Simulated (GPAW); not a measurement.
## A GW run on InSe (R3m) in GPAW, with inputs changed

Aim: change inputs of a GW run on InSe (R3m) and see what moves.

Main program and level: GPAW 26.7.0; LDA and many-body steps on it, plane waves.

The database entry behind the starting cell differs from later determinations by our own check (c about 1.5 % long), so it need not match the best structure at ambient conditions.

### Step 1. The starting structure

The structure is trigonal, space group R3m (No. 160). Conventional cell: a = 4.000 Å, b = 4.000 Å, c = 25.320 Å, α = 90.00°, β = 90.00°, γ = 120.00°. Nearest to In lie 3 Se at 2.64 Å and 1 In at 2.82 Å. Nearest to In lie 3 Se at 2.63 Å and 1 In at 2.82 Å. Se has 3 In at 2.64 Å nearest. Nearest to Se lie 3 In at 2.63 Å. Farther neighbours and most contacts between anions are not listed.

Structure file:

```xyz
4
Lattice="2.0000 1.1547 8.4400 -2.0000 1.1547 8.4400 0.0000 -2.3094 8.4400" Properties=species:S:1:pos:R:3 pbc="T T T"
In    0.0000    0.0000    0.0000
In    0.0000    0.0000    2.8206
Se    0.0000    0.0000   15.6098
Se    0.0000    0.0000   20.9675
```

The cell and positions come from the Crystallography Open Database and are kept as given unless a step says otherwise.

### Step 2. Base

This step: GPAW 26.7.0; G0W0 on LDA, plane waves, PAW.

G0W0 replaces the xc potential by the self-energy, built once from these orbitals. Only a window of levels is corrected, while the sums run over the empty bands that the input names.

run.py reads:

```python
import json
import numpy as np
from gpaw.mpi import world
from gpaw.response.g0w0 import G0W0

gw = G0W0('full.gpw',
    filename='gw',
    kpts=[0, 12],
    bands=(17, 21),
    ecut=48,
    nbands=88,
    integrate_gamma='WS',
    ppa=True)
gw.calculate()
res = {mode: {k: v for k, v in r.items() if k != 'sigma_eskwn'}
       for mode, r in gw.all_results.items()}

if world.rank == 0:
    with open('result.json', 'w') as f:
        json.dump(res, f, default=lambda x: x.tolist())
```

Launch:

```bash
> mpirun -n 8 gpaw python run.py
```

Numbers of over 12 decimals in the logs are rounded to 6 here.

Output:

```text
Using integrator: PointIntegrator
FrequencyGridDescriptor(from 0.000+0.000j to 0.000+27.211j eV, 2 points)
Nonperiodic BCs:  [False False False]
Using integrator: PointIntegrator
FrequencyGridDescriptor(from 0.000+0.000j to 0.000+27.211j eV, 2 points)
Nonperiodic BCs:  [False False False]
  ___  _ _ _
 |   || | | |
 | | || | | |
 |__ ||_____|
 |___|

BZ k-points: Symmetries present (total): 6

  [... matrices ...]
64 k-points: 4 x 4 x 4 Monkhorst-Pack grid + [1/8,1/8,1/8]
13 k-points in the irreducible part of the Brillouin zone
       k-points in crystal coordinates                weights
   0:     0.00000000    0.00000000    0.00000000          1/64
   1:     0.25000000    0.00000000   -0.25000000          6/64
   2:     0.25000000    0.00000000    0.00000000          6/64
   3:     0.25000000    0.25000000   -0.25000000          6/64
   4:     0.25000000    0.25000000    0.00000000          6/64
   5:     0.25000000    0.25000000    0.25000000          2/64
   6:     0.50000000    0.00000000    0.00000000          3/64
   7:     0.50000000    0.25000000   -0.25000000          6/64
   8:     0.50000000    0.25000000    0.00000000         12/64
   9:     0.50000000    0.25000000    0.25000000          6/64
          ...
  12:     0.50000000    0.50000000    0.50000000          1/64

Distributing spins, k-points and bands (1 x 2 x 4) over 8 processes
Number of blocks: 1

Quasi particle states:
k-points (IBZ indices): [0, 12]
Band range: (17, 21)
  [... matrices ...]
Computational parameters:
Plane wave cut-off: 48 eV
Number of bands: 88
Coulomb cutoff: None
Broadening: 0.1 eV

fxc modes: GW
Kernel: RPA
Using Godby-Needs plasmon-pole approximation:
  Fitting energy: i*E0, E0 = 1.000 Hartree
Summing all q:

Calculating screened Coulomb potential
No Coulomb truncation
FrequencyGridDescriptor(from 0.000+0.000j to 0.000+27.211j eV, 2 points)
Removing empty qpoint cache files...

Calculating chi0 body with:
    Ground state adapter containing:
    Number of spins: 1
    Number of kpoints: 64
    Number of irreducible kpoints: 13
    Number of completely occupied states: 19
    Number of partially occupied states: 19
    Occupied states memory: 26.418686 M / cpu

    Linear response parametrization:
    q_c: [0.0, 0.0, 0.0]
    Number of frequency points: 2
    Planewave cutoff: 48.0
    Number of bands: 88
    Number of planewaves: 87
    Broadening (eta): 1e-06
    comm.size: 8
    kncomm.size: 8
    blockcomm.size: 1

    Memory estimate of potentially large arrays:
        chi0_wGG: 0.230988 M / cpu
Integrating chi0 body.

Symmetries of q_c:
    Direct symmetries (Uq -> q): 6
    Indirect symmetries (TUq -> q): 6
In total 12 allowed symmetries.

  [... matrices ...]
13 groups of equivalent kpoints. 79.6875% reduction.

Integral kind: response function
Integrating chi0 head and wings.

Symmetries of q_c:
    Direct symmetries (Uq -> q): 6
    Indirect symmetries (TUq -> q): 6
In total 12 allowed symmetries.

  [... matrices ...]
13 groups of equivalent kpoints. 79.6875% reduction.

Integral kind: response function wings

Calculating chi0 body with:
    Ground state adapter containing:
    Number of spins: 1
    Number of kpoints: 64
    Number of irreducible kpoints: 13
    Number of completely occupied states: 19
    Number of partially occupied states: 19
    Occupied states memory: 26.418686 M / cpu

[... the further q-points ...]

Results:
f:      Occupation numbers
eps:     KS-eigenvalues [eV]
vxc:     KS vxc [eV]
exx:     Exact exchange [eV]
sigma:   Self-energies [eV]
dsigma:  Self-energy derivatives
Z:       Renormalization factors
qp:      QP-energies [eV]

k-point 0 (0): (0.000, 0.000, 0.000)                GW
band       f     eps     vxc     exx   sigma  dsigma       Z      qp
                                                                   GW
  17   1.000   3.171 -16.024 -18.109   2.311  -0.277   0.783   3.348
  18   1.000   3.171 -16.024 -18.109   2.312  -0.277   0.783   3.348
  19   0.000   5.930 -15.071 -10.908  -2.765  -0.259   0.794   7.041
  20   0.000   6.288 -13.036  -8.560  -3.222  -0.240   0.807   7.300

k-point 1 (12): (0.500, 0.500, 0.500)                GW
band       f     eps     vxc     exx   sigma  dsigma       Z      qp
                                                                   GW
  17   1.000   3.248 -16.203 -18.265   2.303  -0.276   0.784   3.437
  18   1.000   4.385 -15.106 -16.151   1.367  -0.267   0.789   4.640
  19   0.000   4.594 -14.250 -10.544  -2.407  -0.245   0.803   5.636
  20   0.000   6.358 -12.980  -8.353  -3.346  -0.243   0.805   7.389
```

The job ended after 68 s (8 MPI ranks of AMD EPYC 9R45, shared host; peak memory 4.9 GiB).

This step gave:

```yaml
g0w0_gap_on_the_points_computed: 0.9970 eV
least_direct_g0w0_gap_on_the_computed_points: 0.9970 eV
z_at_the_valence_top: 0.7892
z_at_the_conduction_bottom: 0.8030
starting_gap_on_the_mesh: 0.2086 eV
k_of_the_valence_top: 0.5, 0.5, 0.5
k_of_the_conduction_bottom: 0.5, 0.5, 0.5
```

The gap on the mesh goes from 0.21 eV to 1.00 eV, a correction of +0.79 eV.

### Step 3. Low response cutoff

Edit run.py of step 2 so:

```diff
@@ -9,4 +9,4 @@
     bands=(17, 21),
-    ecut=48,
-    nbands=88,
+    ecut=20,
+    nbands=135,
     integrate_gamma='WS',
```

Launch:

```bash
> mpirun -n 8 gpaw python run.py
```

Output:

```text
Using integrator: PointIntegrator
FrequencyGridDescriptor(from 0.000+0.000j to 0.000+27.211j eV, 2 points)
Nonperiodic BCs:  [False False False]
Using integrator: PointIntegrator
FrequencyGridDescriptor(from 0.000+0.000j to 0.000+27.211j eV, 2 points)
Nonperiodic BCs:  [False False False]
  ___  _ _ _
 |   || | | |
 | | || | | |
 |__ ||_____|
 |___|

BZ k-points: Symmetries present (total): 6

  [... matrices ...]
64 k-points: 4 x 4 x 4 Monkhorst-Pack grid + [1/8,1/8,1/8]
13 k-points in the irreducible part of the Brillouin zone
       k-points in crystal coordinates                weights
   0:     0.00000000    0.00000000    0.00000000          1/64
   1:     0.25000000    0.00000000   -0.25000000          6/64
   2:     0.25000000    0.00000000    0.00000000          6/64
[...]
9:     0.50000000    0.25000000    0.25000000          6/64
          ...
  12:     0.50000000    0.50000000    0.50000000          1/64

Distributing spins, k-points and bands (1 x 2 x 4) over 8 processes
Number of blocks: 1

Quasi particle states:
k-points (IBZ indices): [0, 12]
Band range: (17, 21)
  [... matrices ...]
Computational parameters:
Plane wave cut-off: 20 eV
Number of bands: 135
Coulomb cutoff: None
Broadening: 0.1 eV

fxc modes: GW
Kernel: RPA
Using Godby-Needs plasmon-pole approximation:
  Fitting energy: i*E0, E0 = 1.000 Hartree
Summing all q:

Calculating screened Coulomb potential
No Coulomb truncation
FrequencyGridDescriptor(from 0.000+0.000j to 0.000+27.211j eV, 2 points)
Removing empty qpoint cache files...

Calculating chi0 body with:
    Ground state adapter containing:
    Number of spins: 1
    Number of kpoints: 64
    Number of irreducible kpoints: 13
    Number of completely occupied states: 19
    Number of partially occupied states: 19
[...]
q_c: [0.0, 0.0, 0.0]
    Number of frequency points: 2
    Planewave cutoff: 20.0
    Number of bands: 135
    Number of planewaves: 31
    Broadening (eta): 1e-06
    comm.size: 8
    kncomm.size: 8
    blockcomm.size: 1

    Memory estimate of potentially large arrays:
        chi0_wGG: 0.029327 M / cpu
Integrating chi0 body.

Symmetries of q_c:
    Direct symmetries (Uq -> q): 6
    Indirect symmetries (TUq -> q): 6
In total 12 allowed symmetries.

  [... matrices ...]
13 groups of equivalent kpoints. 79.6875% reduction.

Integral kind: response function
Integrating chi0 head and wings.

Symmetries of q_c:
    Direct symmetries (Uq -> q): 6
    Indirect symmetries (TUq -> q): 6
In total 12 allowed symmetries.

  [... matrices ...]
13 groups of equivalent kpoints. 79.6875% reduction.

Integral kind: response function wings

Calculating chi0 body with:
    Ground state adapter containing:
    Number of spins: 1
    Number of kpoints: 64
    Number of irreducible kpoints: 13
    Number of completely occupied states: 19
    Number of partially occupied states: 19
    Occupied states memory: 26.418686 M / cpu

[... the further q-points ...]

Results:
f:      Occupation numbers
eps:     KS-eigenvalues [eV]
vxc:     KS vxc [eV]
exx:     Exact exchange [eV]
sigma:   Self-energies [eV]
dsigma:  Self-energy derivatives
Z:       Renormalization factors
qp:      QP-energies [eV]

k-point 0 (0): (0.000, 0.000, 0.000)                GW
band       f     eps     vxc     exx   sigma  dsigma       Z      qp
                                                                   GW
  17   1.000   3.171 -16.024 -18.109   2.399  -0.254   0.797   3.421
  18   1.000   3.171 -16.024 -18.109   2.399  -0.254   0.797   3.421
  19   0.000   5.930 -15.071 -10.908  -2.757  -0.241   0.806   7.064
[...]
k-point 1 (12): (0.500, 0.500, 0.500)                GW
band       f     eps     vxc     exx   sigma  dsigma       Z      qp
                                                                   GW
[...]
19   0.000   4.594 -14.250 -10.544  -2.450  -0.230   0.813   5.614
  20   0.000   6.358 -12.980  -8.353  -3.359  -0.231   0.813   7.388
```

Wall time 1.7 min (8 MPI ranks); peak memory 5 GiB.

Numbers from this step:

* G0W0 gap on the points computed: 0.8803 eV
* least direct G0W0 gap on the computed points: 0.8803 eV
* Z at the valence top: 0.8020
* Z at the conduction bottom: 0.8128
* starting gap on the mesh: 0.2086 eV
* k of the valence top: 0.5, 0.5, 0.5
* k of the conduction bottom: 0.5, 0.5, 0.5

### Step 4. Unknown treatment of q = 0

Edit run.py of step 3 so:

```diff
@@ -9,5 +9,5 @@
     bands=(17, 21),
-    ecut=20,
+    ecut=64,
     nbands=135,
-    integrate_gamma='WS',
+    integrate_gamma='analytic',
     ppa=True)
```

Launch:

```bash
> mpirun -n 8 gpaw python run.py
```

Output:

```text

--- the script ended with ---
KeyError: 'analytic'
```

Run time: 11 s. Hardware: 8 MPI ranks; peak memory 0.96 GiB.

The run stopped with an error after 11 s.

The fault put into this input: unknown treatment of q = 0.

### Step 5. The runs together

Times are wall times on 8 MPI ranks of AMD EPYC 9R45, shared host, good to a factor of about two.

```
                run   mesh  bands  screening cutoff (eV)  DFT gap (eV)  gap on the mesh (eV)  direct (eV)     time
               base  4×4×4     88                     48         0.209                 0.997        0.997     68 s
low response cutoff  4×4×4    135                     20         0.209                 0.880        0.880  1.7 min
```

### Step 6. Results

```json
{"base": "0.997 eV", "low response cutoff": "0.880 eV", "known limits": "not at the basis limit; no spin-orbit coupling"}
```

What this shows: Low response cutoff: −0.117 eV against base (keys changed: ecut_chi and nbands; the shift is their joint effect). Bands and cutoff are finite, so the gap is not at the basis limit. The miss can reach some tenths of an eV and take either sign; the mesh is an error of its own. These stock PAW sets were not made for GW; the filled d or f shell of Se lies in the frozen core, which bears on start and correction. In the G0W0 runs levels were corrected at 2 k points alone, so a gap called «on the mesh» is the least over those, and an edge elsewhere would be missed. The many-body steps are scalar-relativistic: spin-orbit coupling is not in them.

[Paths, hosts, dates, memory and timing lines, banners, echoed tables and standing remarks are left out of the program output.]

[Logs are printed without paths, hosts, clocks, repeated set-up lines and the standing remarks that a program may print on its own settings, such as how far it seeks lower states.]

[Runs of the session that timed out or met a known fault of the program may be left out.]

[Hosts, paths, dates, database ids (printed as entryN), source tags and the programs' standing remarks are cut or masked in the printed files.]
